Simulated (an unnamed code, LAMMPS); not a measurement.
# Gap against volume in glassy 67SiO2-8Al2O3-4FeO-8MgO-4CaO-4Na2O-4TiO2 (mol %) (72 atoms)

Density of this cell: 2.57 g/cm³. The cell holds 72 atoms: 16 Si, 4 Al, 1 Fe, 2 Mg, 1 Ca, 2 Na, 1 Ti and 45 O. Its edges and angles: a = 9.668 Å, b = 9.943 Å, c = 10.221 Å, α = 86.8°, β = 89.5°, γ = 94.5°. The starting structure: 72 atoms (16 Si, 4 Al, 1 Fe, 2 Mg, 1 Ca, 2 Na, 1 Ti, 45 O) placed at random at 2.52 g/cm³, melted at 3000 K for 20 ps at fixed volume with the Buckingham and Coulomb pair potential of Guillot and Sator (Geochim. Cosmochim. Acta 71, 1249 (2007)) with the boron terms of Wang et al. (J. Non-Cryst. Solids 498, 294 (2018)). Quenched from 3000 K to 300 K at 20 K/ps and fixed volume, held 10 ps at zero pressure.

Calculated with the unnamed code: Kohn-Sham DFT, PBE, PAW (set soft_2), plane waves; cutoff 420 eV, Γ point, fermi-dirac smearing of 0.025 eV, spin polarised, started with a moment on one atom, ending at 4.0 μB in the cell. The relaxed cell was scaled evenly and the atoms were relaxed at each volume. The gap is that between the highest filled and the lowest empty Kohn-Sham level on the run's k-points.

```
volume (Å³/atom)  gap (eV)
          12.224              0.7088
          12.767                   ?
          13.174              0.7048
          13.582              0.6828
          13.989              0.6522
          14.397              0.5663
```

**Question.** Fit a straight line in ln V to the rows given and interpolate to the withheld row.

**Working.**

A volume deformation potential makes the spacing linear in u = ln(V/V0), with V0 = 13.582 Å³ the relaxed volume; v is the spacing.

```
u = ln(V/V0)  v (eV)
   -0.105361  0.7088
  -0.0304591  0.7048
           0  0.6828
   0.0295591  0.6522
   0.0582682  0.5663
```

With n = 5: mean u = -0.00959857, mean v = 0.66298, Σ(u − ū)² = 0.015837, Σ(u − ū)(v − v̄) = -0.012053. Slope b = -0.012053 / 0.015837 = -0.76110; intercept a = v̄ − b ū = 0.65567.

At the withheld volume u = -0.06188, and v = a + b u.

Prediction at 12.767: 0.7028 eV. The run gave 0.7024 eV, so the fit is high by 3.7e-4 eV (0.052 % of the value).

The rows follow a line only loosely (correlation 0.84 in size over all rows, under the 0.97 asked here), so the slope of -0.76 eV is a mean trend and no deformation potential. Among the rows given, the largest miss of the fit is at 14.397, by 0.045 eV (32 % of the range of the table).

Limits: The table spans 16 % in volume, wide for a linear law. Semilocal functionals tend to put gaps under measured ones. Only the Γ point is sampled. Atoms move by up to 2.2 Å in these relaxations, so the structure changes along the series. Defect or tail levels can set the spacing of a disordered cell. Without a Hubbard term or exact exchange, open shells on Fe are likely too delocalised.

Wall times in the study that this comes from, which may hold more runs than are used here (unnamed code, PBE, spin-polarised, Na2CaMg2TiAl4FeSi16O45, 72 atoms, k-mesh 1×1×1, cutoff 420 eV), all on 4 threads of Intel Xeon Platinum 8488C (Sapphire Rapids), shared host:

| run | runs | wall time |
| --- | --- | --- |
| SCF and DOS | 1 | 19 s |
| relaxation of atoms | 5 | 57 s to 4.5 min each |

[Logs are printed without paths, hosts, clocks, repeated set-up lines and the standing remarks that a program may print on its own settings, such as how far it seeks lower states.]

[Hosts, paths, dates, database ids (printed as entryN), source tags and the programs' standing remarks are cut or masked in the printed files.]
